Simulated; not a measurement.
# WS2 (Tungstenite): G0W0 against the exchange fraction of its start

How do the start's gap and the G0W0 gap of WS2 (Tungstenite) follow the exact-exchange fraction?

Program: an electronic-structure code. Level of theory: G0W0 on a series of starts, plane waves, PAW. Results are calculated unless marked as measured.

## 1. Starting point

It takes space group P6_3/mmc (No. 194, hexagonal). Conventional cell: a = 3.153 Å, b = 3.153 Å, c = 12.323 Å, α = 90.00°, β = 90.00°, γ = 120.00°. Nearest to W lie 6 S at 2.40 Å. Nearest to S lie 3 W at 2.40 Å. Farther neighbours and most contacts between anions are not listed.

The cell and positions come from the Crystallography Open Database and are kept as given unless a step says otherwise. Spin-orbit coupling is left out unless a step names it.

## 2. Start PBE

G0W0 replaces the xc potential by the self-energy, built once from these orbitals. Only a window of levels is corrected, while the sums run over the empty bands that the input names. This step takes PAW set soft_1 files.

This step: G0W0 on PBE, plane waves, PAW; PAW set soft_1.

Input file input.yaml:

```yaml
crystal:
  lattice:
    - [3.1532, 0.0, 0.0]
    - [-1.5766, 2.7307513032, 0.0]
    - [0.0, 0.0, 12.323]
  atoms:
    - { symbol: W, position: [0.3333333333, 0.6666666667, 0.25] }
    - { symbol: W, position: [0.6666666667, 0.3333333333, 0.75] }
    - { symbol: S, position: [0.3333333333, 0.6666666667, 0.6225] }
    - { symbol: S, position: [0.6666666667, 0.3333333333, 0.1225] }
    - { symbol: S, position: [0.3333333333, 0.6666666667, 0.8775] }
    - { symbol: S, position: [0.6666666667, 0.3333333333, 0.3775] }
kpoints:
  mp_grid: { grid: [6, 6, 2] }
hamiltonian:
  xc: pbe
  pseudopotentials: { kind: paw, paw: { folder: soft_1 } }
scf:
  occupations: { method: fixed }
gw:
  n_empty_bands: 442
  ecut_chi: 150.0
  qp_bands: [v2, c2]
  qp_kpoints: band_edges
  screening: { model: contour_deformation }
```

Command:

```bash
> dft run input.yaml --threads 4 --pin off --max-ram 138240MiB --backend cuda --events-out ev --progress --plain --runs-dir out --devices 1 --max-vram 26GiB
```

Numbers of over 12 decimals in the logs are rounded to 6 here.

The log of the run:

```text
GPUs: using 1 of 1 available (devices: 1).
Engine: dft, x86_64-unknown-linux-gnu
Pseudopotentials: kind: paw
Pseudopotential: W, paw, valence charge 14, recommended cutoff 420 eV (normal), soft_1/W.paw
Pseudopotential: S, paw, valence charge 6, recommended cutoff 420 eV (normal), soft_1/S.paw
Functional definition: PBE
  parameter kappa = 0.804
  parameter beta = 0.066725
  exchange = pbe_x(kappa = kappa, mu = beta*pi^2/3)
  correlation = pbe_c(beta = beta)
device memory: the entry about to start is reckoned to put 1.1 GiB on a device that reports 47.2 GiB free (of which the cap on the GPU budget leaves the run 26.0 GiB)
GPU FFT provider: cuFFT
GPU libraries: cuBLAS 13.8.2, cuFFT 12.4.0, cuSOLVER 12.3.4
Crystal: 6 atoms, lattice volume = 106.108 Å³
Basis set: ecut = 420 eV, 2057 PW (Γ)
Bands: 32, of which v1, the nominal top of the filled ones, is band 26 counted from 1 (25 counted from 0)
Symmetry: 24 space group operations
Space group: P63/mmc (ITA 194), of the structure as read, at distance tolerance 4.7e-5 Å
k-points: 14 of 72
Non-local potential: W, projectors of the file, l = 0: 3, l = 1: 2, l = 2: 2, l = 3: 1
Non-local potential: S, projectors of the file, l = 0: 2, l = 1: 2, l = 2: 1
PAW form: soft (Blöchl's): semilocal exchange-correlation on the pseudo side does not see the compensation charge
PAW one-centre angular grid: W, 590 points (default); XC on 64 Gauss nodes
PAW one-centre angular grid: S, 110 points (default); XC on 64 Gauss nodes
Initial density: superposition of atomic densities (chi_scale 0.1, normalization cell, long waves kept (reshape's long-wave potential 0.03 eV rms))
Initial wavefunctions: pseudopotential atomic-orbital guess
GPU buffer pool allocated for 51840 grid points (all kernels)
GPU transforms: local potential and band sums: pruned to the plane-wave sphere, on 24×24×90
Functional: x = pbe(κ = 0.804, μ = 0.219515), c = pbe(β = 0.066725)
SCF iter   1: F=—  HF=-24385.756816 eV  |F-HF|=—  |Δ(HF+E_count)|=         —  Δρ=4.11e-2  dr2=2.89e0  ethr=3.10e-3  ⟨swp⟩=4.8  Hψ=2062  notcnv=0  defer=30
preconditioner: auto → Resta (q_TF=auto, 2.423 Å⁻¹)  ε∞=7.3  [insulator: Δε(μ)=0.943 eV  Ē_g=8.599 eV  n_scr=26 (ndim 8)  ℏωp=21.6 eV  f_vac=0.001  ε∞_Penn≈7.3]
SCF iter   2: F=—  HF=-24385.169505 eV  |F-HF|=—  |Δ(HF+E_count)|=   5.87e-1  Δρ=2.35e-2  dr2=9.62e-1  ethr=3.10e-3  ⟨swp⟩=2.6  Hψ=711  notcnv=0  defer=46
SCF iter   3: F=—  HF=-24384.931562 eV  |F-HF|=—  |Δ(HF+E_count)|=   2.38e-1  Δρ=4.29e-3  dr2=2.07e-2  ethr=1.85e-3  ⟨swp⟩=2.4  Hψ=714  notcnv=0  defer=45
SCF iter   4: F=—  HF=-24384.934695 eV  |F-HF|=—  |Δ(HF+E_count)|=   3.13e-3  Δρ=1.79e-3  dr2=1.06e-2  ethr=3.99e-5  ⟨swp⟩=2.4  Hψ=861  notcnv=0  defer=54
SCF iter   5: F=—  HF=-24384.933549 eV  |F-HF|=—  |Δ(HF+E_count)|=   1.15e-3  Δρ=7.64e-4  dr2=6.07e-4  ethr=2.05e-5  ⟨swp⟩=2.4  Hψ=614  notcnv=0  defer=54
SCF iter   6: F=—  HF=-24384.933941 eV  |F-HF|=—  |Δ(HF+E_count)|=   3.91e-4  Δρ=2.82e-4  dr2=9.91e-5  ethr=1.17e-6  ⟨swp⟩=2.4  Hψ=854  notcnv=0  defer=54
SCF iter   7: F=—  HF=-24384.934049 eV  |F-HF|=—  |Δ(HF+E_count)|=   1.08e-4  Δρ=6.66e-5  dr2=5.95e-6  ethr=1.91e-7  ⟨swp⟩=2.1  Hψ=682  notcnv=0  defer=37
SCF iter   8: F=—  HF=-24384.934063 eV  |F-HF|=—  |Δ(HF+E_count)|=   1.49e-5  Δρ=1.17e-5  dr2=2.56e-7  ethr=1.14e-8  ⟨swp⟩=2.6  Hψ=720  notcnv=0  defer=42
SCF iter   9: F=-24384.934064 eV  HF=-24384.934064 eV  |F-HF|=3.75e-9  |Δ(HF+E_count)|=   4.10e-7  Δρ=1.85e-6  dr2=3.11e-9  ethr=1.92e-10  ⟨swp⟩=7.4  Hψ=1825  notcnv=0
SCF 1 converged in 9 iterations: F = -24384.934064 eV  dr2 = 3.11e-9
[...]
device memory: the entry about to start is reckoned to put 1.2 GiB (of the 1.3 GiB reckoned in all, the device holds 0.1 GiB already) on a device that reports 47.1 GiB free (of which the cap on the GPU budget leaves the run 25.9 GiB)
NSCF: frozen V_eff on 14 k-points, pencils in batches of 32, up to order 128
[...]
device memory: the entry about to start is reckoned to put 6.3 GiB on a device that reports 47.2 GiB free (of which the cap on the GPU budget leaves the run 26.0 GiB)
NSCF: frozen V_eff on 14 k-points
G₀W₀ screening: q 1/14
[... further progress lines ...]
SCF converged after 9 iterations
Free energy (F): -24384.934064 eV
Harris-Foulkes:  -24384.934064 eV  (|F-HF|=3.75e-9)
Internal energy: -24384.934064 eV  (E = F + TS)
E sigma→0 (E₀):  -24384.934064 eV
Fermi energy:    11.718389 eV
--- Per-component energies (eV) ---
  E_band       = -373.047932
  E_kinetic    = 1270.713731
  E_local      = -3399.924290  (includes V_loc(G=0)·N_el)
  E_nonlocal   = 87.793891
  E_hartree    = 1413.582750
  E_xc         = -892.815275
  E_vxc        = -796.131741  (∫ρ·V_xc dr)
  E_paw        = -19589.520236  (= ΣΔE_a)
  E_vpaw       = -362.666196  (= ΣTr[D̂ρ^β])
  E_aug_tail   = 0.000308  (compensation charges beyond the density's cutoff)
  E_ewald      = -3274.764942
  E_smearing   = -0.000000  (= −TS)
  E_closure    = 0.000000  (closes the sum)
  Σ components = -24384.934064   (vs F -24384.934064, Δ=0.00e0)
--- Band table (eV; the first three rows and the last of 14) ---
  k-point 0: bands = [... 22 lower, 9.5279, 10.2043, 10.4927, 11.7184, 14.0298, 14.0298, 14.0403, 14.0403, ... 2 higher]
  k-point 1: bands = [... 22 lower, 9.5011, 9.5011, 11.4003, 11.4003, 14.0224, 14.0224, 14.0224, 14.0224, ... 2 higher]
  k-point 2: bands = [... 22 lower, 9.3944, 10.2555, 10.4571, 10.8777, 13.2886, 13.7264, 13.8864, 13.9626, ... 2 higher]
  k-point 13: bands = [... 22 lower, 8.6085, 8.6085, 11.0667, 11.0667, 13.0204, 13.0204, 14.3033, 14.3033, ... 2 higher]
--- G₀W₀: contour deformation, 7 samples at zero and on the imaginary axis and 1 off it, 72 q-points, 442 empty bands' worth ---
  eigenvalues of the whole cell's RPA ε∞ on this k-mesh (on a slab, of 1 + 4πα/V) = 5.9183, 13.9252, 13.9252; static W/v taken at q = 0 is 0.075064
  bands read: the sum over 468 bands ends inside a degenerate multiplet in 3 slots, whose members it reads at an even weight; the widest, k=1: bands 467 to 470 (counted from 1) at 2/4 each
  gw.qp_kpoints: band_edges: 10 of 14 stored k-points solved, in 1 pass; an edge of the gap read off the rows below is read off those points alone
    valence top: of the k-points left out ik 6 came nearest to being solved in a further pass, in band 26 (counted from 1, as in the quasiparticle table): it holds the edge there only if its correction is more favourable than any solved in that band by at least 1.527 eV; those differ by 0.064 eV
    conduction bottom: of the k-points left out ik 4 came nearest to being solved in a further pass, in band 27 (counted from 1, as in the quasiparticle table): it holds the edge there only if its correction is more favourable than any solved in that band by at least 0.686 eV; those differ by 0.146 eV
    ik  band        ε_KS         Σx   Σc(E_QP)       V_xc       Z   E_QP_lin       E_QP  E_QP is
     0    25     10.4927   -18.2675     0.9718   -16.9783  0.7506    10.1737    10.1754  root
     0    26     11.7184   -19.4892     0.4280   -18.8031  0.7560    11.4597    11.4603  root
     0    27     14.0298   -13.7537    -4.3699   -18.4034  0.7574    14.3108    14.3096  root
     0    28     14.0298   -13.7537    -4.3699   -18.4034  0.7574    14.3108    14.3096  root
     1    25     11.4003   -19.1962     0.6936   -18.2030  0.7564    11.0997    11.1007  root
     1    26     11.4003   -19.1962     0.6936   -18.2030  0.7564    11.0997    11.1007  root
     1    27     14.0224   -13.7102    -4.3465   -18.3276  0.7568    14.2944    14.2933  root
     1    28     14.0224   -13.7102    -4.3465   -18.3276  0.7568    14.2944    14.2933  root
     2    25     10.4571   -18.8559     1.0489   -17.5037  0.7500    10.1524    10.1539  root
     2    26     10.8777   -19.1754     0.8468   -18.0399  0.7539    10.5878    10.5890  root
     2    27     13.2886   -13.3039    -4.0205   -17.4779  0.7596    13.4425    13.4421  root
     2    28     13.7264   -14.0705    -4.0937   -18.3639  0.7500    13.9268    13.9261  root
     3    25     10.8124   -19.2126     0.9631   -17.9429  0.7534    10.5044    10.5057  root
     3    26     10.8124   -19.2126     0.9631   -17.9429  0.7534    10.5044    10.5057  root
[...]
12    28     13.0202   -15.7335    -3.9523   -19.9058  0.7571    13.2409    13.2403  root
    13    25     11.0667   -18.8498     0.4993   -18.0754  0.7592    10.7907    10.7916  root
    13    26     11.0667   -18.8498     0.4993   -18.0754  0.7592    10.7907    10.7916  root
    13    27     13.0204   -15.7393    -3.9522   -19.9116  0.7571    13.2412    13.2406  root
    13    28     13.0204   -15.7393    -3.9522   -19.9116  0.7571    13.2412    13.2406  root
```

Run time: 27 s. Hardware: 1 × NVIDIA H100 80GB HBM3 (shared by 3 runs) with 4 threads of AMD EPYC 7R13 (Zen 3), shared host; peak memory 1.7 GiB; 45 s of CPU time.

In the SCF lines HF is the Harris–Foulkes energy and dr2 the Hartree energy of the density residual, in eV; the loop may stop once dr2 is under the threshold and the program's other checks hold. Hψ counts applications of the Hamiltonian.

This step gave:

* bands summed: 468
* RPA ε∞ on this mesh (eigenvalues): 5.918, 13.93, 13.93
* plane waves in the screening matrix: 439
* q-points in the mesh: 72
* G0W0 gap on the mesh: 1.370 eV
* k of the valence top: 0, 0, 0
* k of the conduction bottom: 0.1667, 0.1667, 0
* starting gap on the mesh: 0.9782 eV
* Z at the valence top: 0.7560
* Z at the conduction bottom: 0.7674
* least direct G0W0 gap on the computed points: 2.321 eV

The gap on the mesh goes from 0.98 eV to 1.37 eV, a correction of +0.39 eV. Between the two edge states, bare exchange in place of the xc potential would open the gap by 4.62 eV, and correlation takes back 4.23 eV.

## 3. Start PBE with 10 % screened exact exchange

The share of exact exchange in the start is moved, to follow start and result together. These starts are built on PBE, whatever the semilocal base run was.

This step: G0W0 on PBE, screened, (fraction 0.1, omega 0.2078 1/A), plane waves, PAW; PAW set soft_1.

Changes to input.yaml since step 2:

```diff
@@ -15,3 +15,6 @@
 hamiltonian:
-  xc: pbe
+  xc:
+    exchange: pbe
+    correlation: pbe
+    exx: { coeff: 0.1, omega: 0.2078 }
   pseudopotentials: { kind: paw, paw: { folder: soft_1 } }
```

The log of the run:

```text
GPUs: using 1 of 1 available (devices: 1).
[...]
davidson cushion auto → on  (no smearing: the cushion is to keep the highest requested band from converging to the state above it; pin scf.eigensolver.cushion to override)
[...]
GPU FFT provider: cuFFT
GPU libraries: cuBLAS 13.8.2, cuFFT 12.4.0, cuSOLVER 12.3.4
Crystal: 6 atoms, lattice volume = 106.108 Å³
Basis set: ecut = 420 eV, 2057 PW (Γ)
Bands: 32, of which v1, the nominal top of the filled ones, is band 26 counted from 1 (25 counted from 0)
Symmetry: 24 space group operations
[...]
k-points: 14 of 72
[...]
GPU buffer pool allocated for 51840 grid points (all kernels)
[...]
SCF iter   1: F=—  HF=-24385.672002 eV  |F-HF|=—  |Δ(HF+E_count)|=         —  Δρ=4.18e-2  dr2=2.86e0  ethr=1.00e-1  ⟨swp⟩=3.9  Hψ=1368  notcnv=0
[...]
0    25     10.3222   -18.2732     0.9455   -17.1124  0.7616    10.1064    10.1070  root
     0    26     11.5939   -19.4954     0.4400   -18.8672  0.7667    11.4055    11.4057  root
     0    27     14.1751   -13.6867    -4.3353   -18.2128  0.7679    14.3664    14.3659  root
     0    28     14.1751   -13.6867    -4.3353   -18.2128  0.7679    14.3664    14.3659  root
     1    25     11.2550   -19.1991     0.6900   -18.2960  0.7670    11.0414    11.0419  root
     1    26     11.2550   -19.1991     0.6900   -18.2960  0.7670    11.0414    11.0419  root
     1    27     14.1657   -13.6506    -4.3065   -18.1391  0.7670    14.3481    14.3476  root
     1    28     14.1657   -13.6506    -4.3065   -18.1391  0.7670    14.3481    14.3476  root
[...]
13    25     10.9229   -18.8055     0.4768   -18.1336  0.7697    10.7275    10.7279  root
    13    26     10.9229   -18.8055     0.4768   -18.1336  0.7697    10.7275    10.7279  root
    13    27     13.0784   -15.6773    -3.9029   -19.7507  0.7674    13.2491    13.2488  root
    13    28     13.0784   -15.6773    -3.9029   -19.7507  0.7674    13.2491    13.2488  root
[key lines of the parts left out:]
Free energy (F): -24386.488105 eV
Fermi energy:    11.593910 eV
```

It took 59 s on 1 × NVIDIA H100 80GB HBM3 (shared by 3 runs) with 4 threads; peak memory 2.1 GiB.

This step gave:

```yaml
bands_summed: 468
rpa_eps_infinity_on_this_mesh_eigenvalues: 5.488, 12.66, 12.66
plane_waves_in_the_screening_matrix: 439
q_points_in_the_mesh: 72
g0w0_gap_on_the_mesh: 1.451 eV
k_of_the_valence_top: 0, 0, 0
k_of_the_conduction_bottom: 0.1667, 0.1667, 0
starting_gap_on_the_mesh: 1.180 eV
z_at_the_valence_top: 0.7667
z_at_the_conduction_bottom: 0.7774
least_direct_g0w0_gap_on_the_computed_points: 2.392 eV
```

Against the run with 6×6×2 mesh, 442 empty bands, screening to 150 eV, PAW set soft_1 files on PBE, the gap moves by +0.08 eV, while the start moved by +0.20 eV.

## 4. Start PBE with 15 % screened exact exchange

This step: G0W0 on PBE, screened, (fraction 0.15, omega 0.2078 1/A), plane waves, PAW; PAW set soft_1.

Changes to input.yaml since step 3:

```diff
@@ -18,3 +18,3 @@
     correlation: pbe
-    exx: { coeff: 0.1, omega: 0.2078 }
+    exx: { coeff: 0.15, omega: 0.2078 }
   pseudopotentials: { kind: paw, paw: { folder: soft_1 } }
```

The log of the run:

```text
GPUs: using 1 of 1 available (devices: 1).
[...]
GPU FFT provider: cuFFT
GPU libraries: cuBLAS 13.8.2, cuFFT 12.4.0, cuSOLVER 12.3.4
Crystal: 6 atoms, lattice volume = 106.108 Å³
Basis set: ecut = 420 eV, 2057 PW (Γ)
Bands: 32, of which v1, the nominal top of the filled ones, is band 26 counted from 1 (25 counted from 0)
Symmetry: 24 space group operations
[...]
k-points: 14 of 72
[...]
1    27     14.2391   -13.6216    -4.2860   -18.0428  0.7718    14.3745    14.3743  root
     1    28     14.2391   -13.6216    -4.2860   -18.0428  0.7718    14.3745    14.3743  root
[...]
13    25     10.8511   -18.7824     0.4658   -18.1627  0.7747    10.6969    10.6972  root
    13    26     10.8511   -18.7824     0.4658   -18.1627  0.7747    10.6969    10.6972  root
    13    27     13.1075   -15.6478    -3.8783   -19.6712  0.7723    13.2527    13.2524  root
    13    28     13.1075   -15.6478    -3.8783   -19.6712  0.7723    13.2527    13.2524  root
[key lines of the parts left out:]
Free energy (F): -24387.283730 eV
Fermi energy:    11.529327 eV
```

The job ended after 55 s (1 × NVIDIA H100 80GB HBM3 (shared by 3 runs) with 4 threads; peak memory 2.1 GiB).

This step gave:

- bands summed: 468
- RPA ε∞ on this mesh (eigenvalues): 5.303, 12.11, 12.11
- plane waves in the screening matrix: 439
- G0W0 gap on the mesh: 1.491 eV
- k of the valence top: 0, 0, 0
- k of the conduction bottom: 0.1667, 0.1667, 0
- starting gap on the mesh: 1.284 eV
- least direct G0W0 gap on the computed points: 2.427 eV

Against the run with 6×6×2 mesh, 442 empty bands, screening to 150 eV, PAW set soft_1 files on PBE with 10 % screened exact exchange, the gap moves by +0.04 eV, while the start moved by +0.10 eV.

## 5. Start PBE with 20 % screened exact exchange

This step: G0W0 on PBE, screened, (fraction 0.2, omega 0.2078 1/A), plane waves, PAW; PAW set soft_1.

Changes to input.yaml since step 4:

```diff
@@ -18,3 +18,3 @@
     correlation: pbe
-    exx: { coeff: 0.15, omega: 0.2078 }
+    exx: { coeff: 0.2, omega: 0.2078 }
   pseudopotentials: { kind: paw, paw: { folder: soft_1 } }
```

The log of the run:

```text
GPUs: using 1 of 1 available (devices: 1).
[...]
GPU FFT provider: cuFFT
GPU libraries: cuBLAS 13.8.2, cuFFT 12.4.0, cuSOLVER 12.3.4
Crystal: 6 atoms, lattice volume = 106.108 Å³
Basis set: ecut = 420 eV, 2057 PW (Γ)
Bands: 32, of which v1, the nominal top of the filled ones, is band 26 counted from 1 (25 counted from 0)
Symmetry: 24 space group operations
[...]
k-points: 14 of 72
[...]
1    27     14.3138   -13.5934    -4.2651   -17.9454  0.7764    14.4008    14.4007  root
     1    28     14.3138   -13.5934    -4.2651   -17.9454  0.7764    14.4008    14.4007  root
[...]
13    25     10.7796   -18.7585     0.4549   -18.1915  0.7794    10.6673    10.6674  root
    13    26     10.7796   -18.7585     0.4549   -18.1915  0.7794    10.6673    10.6674  root
    13    27     13.1369   -15.6191    -3.8538   -19.5923  0.7770    13.2565    13.2563  root
    13    28     13.1369   -15.6191    -3.8538   -19.5923  0.7770    13.2565    13.2563  root
[key lines of the parts left out:]
Free energy (F): -24388.091525 eV
Fermi energy:    11.463360 eV
```

The job ended after 48 s (1 × NVIDIA H100 80GB HBM3 (shared by 3 runs) with 4 threads; peak memory 2.1 GiB).

This step gave:

| Item | Value |
| --- | --- |
| bands summed | 468 |
| RPA ε∞ on this mesh (eigenvalues) | 5.133, 11.60, 11.60 |
| plane waves in the screening matrix | 439 |
| G0W0 gap on the mesh | 1.532 eV |
| k of the valence top | 0, 0, 0 |
| k of the conduction bottom | 0.1667, 0.1667, 0 |
| starting gap on the mesh | 1.392 eV |
| least direct G0W0 gap on the computed points | 2.461 eV |

Against the run with 6×6×2 mesh, 442 empty bands, screening to 150 eV, PAW set soft_1 files on PBE with 15 % screened exact exchange, the gap moves by +0.04 eV, while the start moved by +0.11 eV.

(Continued in part 2 of 2.)

[Paths, hosts, dates, memory and timing lines, banners, echoed tables and standing remarks are left out of the program output.]

[Logs are printed without paths, hosts, clocks, repeated set-up lines and the standing remarks that a program may print on its own settings, such as how far it seeks lower states.]

[Runs of the session that timed out or met a known fault of the program may be left out.]

[Cells called generated may have been cut or substituted from an entry of the Crystallography Open Database or the Materials Project.]

[Hosts, paths, dates, database ids (printed as entryN), source tags and the programs' standing remarks are cut or masked in the printed files.]
